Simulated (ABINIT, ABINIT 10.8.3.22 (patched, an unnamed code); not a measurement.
# KMgF3 (Pm-3m): G0W0 on several meshes in ABINIT

Aim: the GW shift of KMgF3 (Pm-3m) against the k mesh.

Method: PBE and many-body steps on it, plane waves, in ABINIT 10.8.3.22 (patched build).

## (1) Set-up

The structure is cubic, space group Pm-3m (No. 221). The conventional cell has a = 3.986 Å, b = 3.986 Å, c = 3.986 Å, α = 90.00°, β = 90.00°, γ = 90.00°. Nearest to K lie 12 F at 2.82 Å. Mg has 6 F at 1.99 Å nearest. Nearest to F lie 2 Mg at 1.99 Å and 4 K at 2.82 Å. Farther neighbours and most contacts between anions are not listed.

The cell and positions come from the Crystallography Open Database and are kept as given unless a step says otherwise.

## (2) Empty states on the mesh, 2×2×2 mesh, 134 bands

This step: ABINIT 10.8.3.22 (patched build); DFT, PBE, plane waves, norm-conserving pseudopotentials.

The sums over transitions need many empty states on a uniform mesh; this step solves for them.

The input, run.abi:

```
acell 3*1.0 Angstrom
rprim 
  3.985900000000 0.000000000000 0.000000000000
  0.000000000000 3.985900000000 0.000000000000
  0.000000000000 0.000000000000 3.985900000000
ntypat 3
znucl 19 12 9
natom 5
typat 1 2 3 3 3
xred 
  0.500000000000 0.500000000000 0.500000000000
  0.000000000000 0.000000000000 0.000000000000
  0.500000000000 0.000000000000 0.000000000000
  0.000000000000 0.500000000000 0.000000000000
  0.000000000000 0.000000000000 0.500000000000
pp_dirpath "pseudos"
pseudos "K.upf, Mg.upf, F.upf"
ecut 38
ngkpt 2 2 2
nshiftk 1
shiftk 0 0 0
kptopt 1
chksymbreak 0
iscf -2
irdden 1
istwfk *1
nband 134
nbdbuf 12
tolwfr 1e-09
nstep 60
prtvol 0
indata_prefix "in"
outdata_prefix "out"
tmpdata_prefix "tmp"
```

Started as:

```sh
$ abinit run.abi > log
```

Numbers of over 12 decimals in the logs are rounded to 6 here.

The program printed:

```text
.Version 10.8.3.22 of ABINIT. v10.8.2 released Aug 2026.

 Symmetries : space group Pm -3 m (#221); Bravais cP (primitive cubic)
[... echo of the input left out ...]
== DATASET  1 ==================================================================
-   mpi_nproc: 1, omp_nthreads: -1 (-1 if OMP is not activated)

--- !DatasetInfo
iteration_state: {dtset: 1, }
dimensions: {natom: 5, nkpt: 4, mband: 134, nsppol: 1, nspinor: 1, nspden: 1, mpw: 4801, }
cutoff_energies: {ecut:  38.0, pawecutdg:  -1.0, }
[...]
2.68626    2.73783    2.75186    2.80872    2.80872    2.86245    2.86245    2.86245
   2.86510    2.86510    2.86510    3.01706    3.01706    3.01706    3.04158    3.04265
   3.04266    3.07573    3.07576    3.07584    3.13209    3.13412
 prteigrs : prtvol=0 or 1, do not print more k-points.

== END DATASET(S) ==============================================================
================================================================================

 -outvars: echo values of variables after computation  --------
            nband         134
             nkpt           4
          spgroup         221
 [... the other variables as echoed above ...]

 Calculation completed.
```

Run time: 67 s. Hardware: 1 MPI rank of Arm Neoverse V2, shared host; peak memory 0.11 GiB.

Numbers from this step:

- gap: 7.354 eV
- k of the valence top: 0.5, 0.5, 0.5
- k of the conduction bottom: 0, 0, 0
- least direct gap: 7.679 eV
- k points computed: 4
- lowest point of the top converged band, above the valence top: 75.4994 eV

On this mesh the gap is 7.354 eV.

The density comes from a self-consistent run that is not shown.

## (3) Screening, 2×2×2 mesh, 61 bands, screening to 114.3 eV

The RPA dielectric matrix is built and inverted for each q.

This step: RPA screening on PBE, plane waves, norm-conserving pseudopotentials.

Changes to run.abi since step 2:

```diff
@@ -23,10 +23,11 @@
 chksymbreak 0
-iscf -2
-irdden 1
 istwfk *1
-nband 134
-nbdbuf 12
-tolwfr 1e-09
-nstep 60
-prtvol 0
+occopt 1
+irdwfk 1
+optdriver 3
+nband 61
+ecuteps 4.2
+inclvkb 2
+awtr 1
+symchi 1
 indata_prefix "in"
```

Started as:

```sh
$ abinit run.abi > log
```

The program printed:

```text
.Version 10.8.3.22 of ABINIT. v10.8.2 released Aug 2026.

 Symmetries : space group Pm -3 m (#221); Bravais cP (primitive cubic)
[... echo of the input left out ...]
== DATASET  1 ==================================================================
-   mpi_nproc: 1, omp_nthreads: -1 (-1 if OMP is not activated)

--- !DatasetInfo
iteration_state: {dtset: 1, }
dimensions: {natom: 5, nkpt: 4, mband: 61, nsppol: 1, nspinor: 1, nspden: 1, mpw: 4801, }
cutoff_energies: {ecut:  38.0, pawecutdg:  -1.0, }
electrons: {nelect:   4.00000000E+01, charge:   0.00000000E+00, occopt:   1.00000000E+00, tsmear:   1.00000000E-02, }

 SCREENING: Calculation of the susceptibility and dielectric matrices

 Based on a program developped by R.W. Godby, V. Olevano, G. Onida, and L. Reining.
 Incorporated in ABINIT by V. Olevano, G.-M. Rignanese, and M. Torrent.
.Using double precision arithmetic ; gwpc =  8

[... cell and pseudopotentials left out ...]
--------------------------------------------------------------------------------

 ==== K-mesh for the wavefunctions ====
 Number of points in the irreducible wedge :     4
[... list of points left out ...]
 Together with 48 symmetry operations and time-reversal symmetry
 yields     8 points in the full Brillouin Zone.

 ==== Q-mesh for the screening function ====
 Number of points in the irreducible wedge :     4
[... list of points left out ...]
 Together with 48 symmetry operations and time-reversal symmetry
 yields     8 points in the full Brillouin Zone.

 setmesh: FFT mesh size selected  =    27x   27x   27
          total number of points  =        19683

 vcoul_init : cutoff-mode = AUXILIARY_FUNCTION
 q-points for optical limit:   1
     1)      0.000010    0.000020    0.000030

- screening: taking advantage of time-reversal symmetry
- Maximum band index for partially occupied states nbvw = 20
- Remaining bands to be divided among processors   nbcw = 41
- Number of bands treated by each node ~41

 Number of electrons calculated from density =   40.0000; Expected =   40.0000
 average of density, n =  0.093602
 r_s =    1.3663
 omega_plasma =   29.5119 [eV]

 calculating chi0 at frequencies [eV] :
  1    0.000000E+00    0.000000E+00
  2    0.000000E+00    2.951194E+01

--------------------------------------------------------------------------------
  q-point number  1        q = ( 0.000000, 0.000000, 0.000000) [r.l.u.]
--------------------------------------------------------------------------------
[... chi0 elements left out ...]
 For q-point:  0.000010 0.000020 0.000030
  dielectric constant =   2.0149
  dielectric constant without local fields =   2.1493

  Average fulfillment of the sum rule on Im[epsilon] for q-point    1 :     30.43  [%]
[... wings left out ...]
  q-point number  2        q = ( 0.500000, 0.000000, 0.000000) [r.l.u.]
--------------------------------------------------------------------------------
[... chi0 elements left out ...]
  Average fulfillment of the sum rule on Im[epsilon] for q-point    2 :     38.22  [%]

 [... 2 further q-points ...]
```

Elapsed: 14 s, on 1 MPI rank; peak memory 0.21 GiB.

Numbers from this step:

| Item | Value |
| --- | --- |
| ε∞ with local fields, on this mesh, along the program's q direction | 2.015 |
| the same without local fields | 2.149 |
| plasma frequency | 29.51 eV |
| plane waves in the screening matrix | 179 |

Local fields lower ε∞ by 6 %. On a Γ-centred mesh this coarse the value itself is usually too large, while a short band sum pulls it down.

## (4) 2×2×2

The self-energy is evaluated for the states that the input lists, and the levels follow from it, in one-shot runs by the linearised quasiparticle equation.

This step: G0W0 on PBE, plane waves, norm-conserving pseudopotentials.

Changes to run.abi since step 3:

```diff
@@ -26,8 +26,17 @@
 irdwfk 1
-optdriver 3
+optdriver 4
 nband 61
+gwcalctyp 0
+ecutsigx 38
+symsigma 1
+nkptgw 2
+kptgw 
+  0.5000000000 0.5000000000 0.5000000000
+  0.0000000000 0.0000000000 0.0000000000
+bdgw 
+  18 23
+  18 23
 ecuteps 4.2
-inclvkb 2
-awtr 1
-symchi 1
+irdscr 1
+ppmodel 1
 indata_prefix "in"
```

Started as:

```sh
$ abinit run.abi > log
```

The program printed:

```text
.Version 10.8.3.22 of ABINIT. v10.8.2 released Aug 2026.

 Symmetries : space group Pm -3 m (#221); Bravais cP (primitive cubic)
[... echo of the input left out ...]
== DATASET  1 ==================================================================
-   mpi_nproc: 1, omp_nthreads: -1 (-1 if OMP is not activated)

--- !DatasetInfo
iteration_state: {dtset: 1, }
dimensions: {natom: 5, nkpt: 4, mband: 61, nsppol: 1, nspinor: 1, nspden: 1, mpw: 4801, }
cutoff_energies: {ecut:  38.0, pawecutdg:  -1.0, }
electrons: {nelect:   4.00000000E+01, charge:   0.00000000E+00, occopt:   1.00000000E+00, tsmear:   1.00000000E-02, }

 SIGMA: Calculation of the GW corrections

 Based on a program developped by R.W. Godby, V. Olevano, G. Onida, and L. Reining.
 Incorporated in ABINIT by V. Olevano, G.-M. Rignanese, and M. Torrent.
.Using double precision arithmetic ; gwpc =  8

[... cell and pseudopotentials left out ...]
--------------------------------------------------------------------------------

 ==== K-mesh for the wavefunctions ====
 Number of points in the irreducible wedge :     4
[... list of points left out ...]
 Together with 48 symmetry operations and time-reversal symmetry
 yields     8 points in the full Brillouin Zone.

 ==== Q-mesh for screening function ====
 Number of points in the irreducible wedge :     4
[... list of points left out ...]
 Together with 48 symmetry operations and time-reversal symmetry
 yields     8 points in the full Brillouin Zone.

 vcoul_init : cutoff-mode = AUXILIARY_FUNCTION
 q-points for optical limit:   1
     1)      0.000010    0.000020    0.000030
 setmesh: FFT mesh size selected  =    45x   45x   45
          total number of points  =        91125

 Number of electrons calculated from density =   40.0000; Expected =   40.0000
 average of density, n =  0.093602
 r_s =    1.3663
 omega_plasma =   29.5119 [eV]

 === KS Band Gaps ===
  >>>> For spin  1
   Minimum direct gap =   7.6793 [eV], located at k-point      :   0.0000  0.0000  0.0000
   Fundamental gap    =   7.3534 [eV], Top of valence bands at :   0.5000  0.5000  0.5000
                                       Bottom of conduction at :   0.0000  0.0000  0.0000
 SIGMA fundamental parameters:
 PLASMON POLE MODEL  1
 number of plane-waves for SigmaX                 4801
 number of plane-waves for SigmaC and W            179
 number of plane-waves for wavefunctions          4801
 number of bands                                    61
 number of independent spin polarizations            1
 number of spinorial components                      1
 number of k-points in IBZ                           4
 number of q-points in IBZ                           4
 number of symmetry operations                      48
 number of k-points in BZ                            8
 number of q-points in BZ                            8
 number of frequencies for dSigma/dE                 9
 frequency step for dSigma/dE [eV]                0.25
 number of omega for Sigma on real axis              0
 max omega for Sigma on real axis  [eV]           0.00
 zcut for avoiding poles [eV]                     0.10

 EPSILON^-1 parameters (SCR file):
 dimension of the eps^-1 matrix on file            179
 dimension of the eps^-1 matrix used               179
 number of plane-waves for wavefunctions          4801
 number of bands                                    61
 number of q-points in IBZ                           4
 number of frequencies                               2
 number of real frequencies                          1
 number of imag frequencies                          1

 matrix elements of self-energy operator (all in [eV])

 Perturbative Calculation

--- !SelfEnergy_ee
iteration_state: {dtset: 1, }
kpoint     : [   0.500,    0.500,    0.500, ]
spin       : 1
KS_gap     :   10.483
QP_gap     :   15.193
Delta_QP_KS:    4.709
data: !SigmaeeData |
     Band     E0 <VxcDFT>   SigX SigC(E0)      Z dSigC/dE  Sig(E)    E-E0       E
       18   0.825 -22.989 -30.354   5.043   0.829  -0.206 -24.914  -1.925  -1.100
       19   0.825 -22.989 -30.354   5.043   0.829  -0.206 -24.914  -1.925  -1.100
       20   0.825 -22.989 -30.354   5.043   0.829  -0.206 -24.914  -1.925  -1.100
       21  11.308 -11.314  -5.632  -2.583   0.898  -0.113  -8.530   2.784  14.092
       22  11.308 -11.314  -5.632  -2.583   0.898  -0.113  -8.530   2.784  14.092
       23  11.308 -11.314  -5.632  -2.583   0.898  -0.113  -8.530   2.784  14.092

--- !SelfEnergy_ee
iteration_state: {dtset: 1, }
kpoint     : [   0.000,    0.000,    0.000, ]
spin       : 1
KS_gap     :    7.679
QP_gap     :   11.495
Delta_QP_KS:    3.816
data: !SigmaeeData |
     Band     E0 <VxcDFT>   SigX SigC(E0)      Z dSigC/dE  Sig(E)    E-E0       E
[...]
21   8.179 -10.716  -6.020  -2.635   0.899  -0.113  -8.863   1.853  10.031
       22  10.942 -10.106  -4.678  -2.546   0.901  -0.109  -7.508   2.598  13.540
       23  10.942 -10.106  -4.678  -2.546   0.901  -0.109  -7.508   2.598  13.540

== END DATASET(S) ==============================================================
================================================================================

 -outvars: echo values of variables after computation  --------
           etotal      0.0000000000E+00
            nband          61
             nkpt           4
          spgroup         221
 [... the other variables as echoed above ...]

 Calculation completed.
```

Elapsed: 7.1 s, on 1 MPI rank; peak memory 0.26 GiB.

This step gave:

```
G0W0 gap on the points computed              : 11.13 eV
starting gap on the mesh                     : 7.354 eV
k of the valence top                         : 0.5, 0.5, 0.5
k of the conduction bottom                   : 0, 0, 0
Z at the valence top                         : 0.829
Z at the conduction bottom                   : 0.899
least direct G0W0 gap on the computed points : 11.50 eV
```

The gap on the mesh goes from 7.35 eV to 11.13 eV, a correction of +3.78 eV.

## (5) Empty states on the mesh, 4×4×4 mesh, 67 bands

This step: DFT, PBE, plane waves, norm-conserving pseudopotentials.

Changes to run.abi since step 4:

```diff
@@ -18,3 +18,3 @@
 ecut 38
-ngkpt 2 2 2
+ngkpt 4 4 4
 nshiftk 1
@@ -23,20 +23,10 @@
 chksymbreak 0
+iscf -2
+irdden 1
 istwfk *1
-occopt 1
-irdwfk 1
-optdriver 4
-nband 61
-gwcalctyp 0
-ecutsigx 38
-symsigma 1
-nkptgw 2
-kptgw 
-  0.5000000000 0.5000000000 0.5000000000
-  0.0000000000 0.0000000000 0.0000000000
-bdgw 
-  18 23
-  18 23
-ecuteps 4.2
-irdscr 1
-ppmodel 1
+nband 67
+nbdbuf 6
+tolwfr 1e-09
+nstep 60
+prtvol 0
 indata_prefix "in"
```

Started as:

```sh
$ abinit run.abi > log
```

The program printed:

```text
.Version 10.8.3.22 of ABINIT. v10.8.2 released Aug 2026.

 Symmetries : space group Pm -3 m (#221); Bravais cP (primitive cubic)
[... echo of the input left out ...]
== DATASET  1 ==================================================================
-   mpi_nproc: 1, omp_nthreads: -1 (-1 if OMP is not activated)

--- !DatasetInfo
iteration_state: {dtset: 1, }
dimensions: {natom: 5, nkpt: 10, mband: 67, nsppol: 1, nspinor: 1, nspden: 1, mpw: 4801, }
cutoff_energies: {ecut:  38.0, pawecutdg:  -1.0, }
[...]
1.19429    1.19429    1.29579    1.29579    1.35589    1.44168    1.57022    1.57789
   1.57789    1.57789    1.59241    1.59241    1.59241    1.61035    1.61035    1.61035
   1.67415    1.67415    1.73367
 prteigrs : prtvol=0 or 1, do not print more k-points.

== END DATASET(S) ==============================================================
================================================================================

 -outvars: echo values of variables after computation  --------
            nband          67
             nkpt          10
          spgroup         221
 [... the other variables as echoed above ...]

 Calculation completed.
```

Wall time 57 s (1 MPI rank); peak memory 0.12 GiB.

Numbers from this step:

* gap: 7.354 eV
* k of the valence top: 0.5, 0.5, 0.5
* k of the conduction bottom: 0, 0, 0
* least direct gap: 7.679 eV
* k points computed: 10
* lowest point of the top converged band, above the valence top: 40.57 eV

On this mesh the gap is 7.354 eV.

## (6) Screening, 4×4×4 mesh, 61 bands, screening to 114.3 eV

This step: RPA screening on PBE, plane waves, norm-conserving pseudopotentials.

Changes to run.abi since step 5:

```diff
@@ -23,10 +23,11 @@
 chksymbreak 0
-iscf -2
-irdden 1
 istwfk *1
-nband 67
-nbdbuf 6
-tolwfr 1e-09
-nstep 60
-prtvol 0
+occopt 1
+irdwfk 1
+optdriver 3
+nband 61
+ecuteps 4.2
+inclvkb 2
+awtr 1
+symchi 1
 indata_prefix "in"
```

Started as:

```sh
$ abinit run.abi > log
```

The program printed:

```text
.Version 10.8.3.22 of ABINIT. v10.8.2 released Aug 2026.

 Symmetries : space group Pm -3 m (#221); Bravais cP (primitive cubic)
[... echo of the input left out ...]
== DATASET  1 ==================================================================
-   mpi_nproc: 1, omp_nthreads: -1 (-1 if OMP is not activated)

--- !DatasetInfo
iteration_state: {dtset: 1, }
dimensions: {natom: 5, nkpt: 10, mband: 61, nsppol: 1, nspinor: 1, nspden: 1, mpw: 4801, }
cutoff_energies: {ecut:  38.0, pawecutdg:  -1.0, }
electrons: {nelect:   4.00000000E+01, charge:   0.00000000E+00, occopt:   1.00000000E+00, tsmear:   1.00000000E-02, }

 SCREENING: Calculation of the susceptibility and dielectric matrices

 Based on a program developped by R.W. Godby, V. Olevano, G. Onida, and L. Reining.
 Incorporated in ABINIT by V. Olevano, G.-M. Rignanese, and M. Torrent.
.Using double precision arithmetic ; gwpc =  8

[... cell and pseudopotentials left out ...]
--------------------------------------------------------------------------------

 ==== K-mesh for the wavefunctions ====
 Number of points in the irreducible wedge :    10
[... list of points left out ...]
 Together with 48 symmetry operations and time-reversal symmetry
 yields    64 points in the full Brillouin Zone.

 ==== Q-mesh for the screening function ====
 Number of points in the irreducible wedge :    10
[... list of points left out ...]
 Together with 48 symmetry operations and time-reversal symmetry
 yields    64 points in the full Brillouin Zone.

 setmesh: FFT mesh size selected  =    27x   27x   27
          total number of points  =        19683

 vcoul_init : cutoff-mode = AUXILIARY_FUNCTION
 q-points for optical limit:   1
     1)      0.000010    0.000020    0.000030

- screening: taking advantage of time-reversal symmetry
- Maximum band index for partially occupied states nbvw = 20
- Remaining bands to be divided among processors   nbcw = 41
- Number of bands treated by each node ~41

 Number of electrons calculated from density =   40.0000; Expected =   40.0000
 average of density, n =  0.093602
 r_s =    1.3663
 omega_plasma =   29.5119 [eV]

 calculating chi0 at frequencies [eV] :
  1    0.000000E+00    0.000000E+00
  2    0.000000E+00    2.951194E+01

--------------------------------------------------------------------------------
  q-point number  1        q = ( 0.000000, 0.000000, 0.000000) [r.l.u.]
--------------------------------------------------------------------------------
[... chi0 elements left out ...]
 For q-point:  0.000010 0.000020 0.000030
  dielectric constant =   1.9783
  dielectric constant without local fields =   2.1115

  Average fulfillment of the sum rule on Im[epsilon] for q-point    1 :     30.27  [%]
[... wings left out ...]
  q-point number  2        q = ( 0.250000, 0.000000, 0.000000) [r.l.u.]
--------------------------------------------------------------------------------
[... chi0 elements left out ...]
  Average fulfillment of the sum rule on Im[epsilon] for q-point    2 :     43.23  [%]

 [... 8 further q-points ...]
```

Elapsed: 78 s, on 1 MPI rank; peak memory 0.41 GiB.

Numbers from this step:

| Quantity | Value |
| --- | --- |
| ε∞ with local fields, on this mesh, along the program's q direction | 1.978 |
| the same without local fields | 2.111 |
| plasma frequency | 29.51 eV |
| plane waves in the screening matrix | 179 |

(Part 1 of 2 ends here.)

[Paths, hosts, dates, memory and timing lines, banners, echoed tables and standing remarks are left out of the program output.]

[Logs are printed without paths, hosts, clocks, repeated set-up lines and the standing remarks that a program may print on its own settings, such as how far it seeks lower states.]

[Runs of the session that timed out or met a known fault of the program may be left out.]

[Hosts, paths, dates, database ids (printed as entryN), source tags and the programs' standing remarks are cut or masked in the printed files.]

[G0W0 gaps are taken among the corrected bands and points alone; a level outside them can change the order at an edge.]

[Where the unnamed code stands beside ABINIT at settings called matched, ABINIT's density can come from a denser mesh and the files from another edition; pairs whose starting gaps differed by over 0.03 eV were left out, so agreement reads better than it is.]
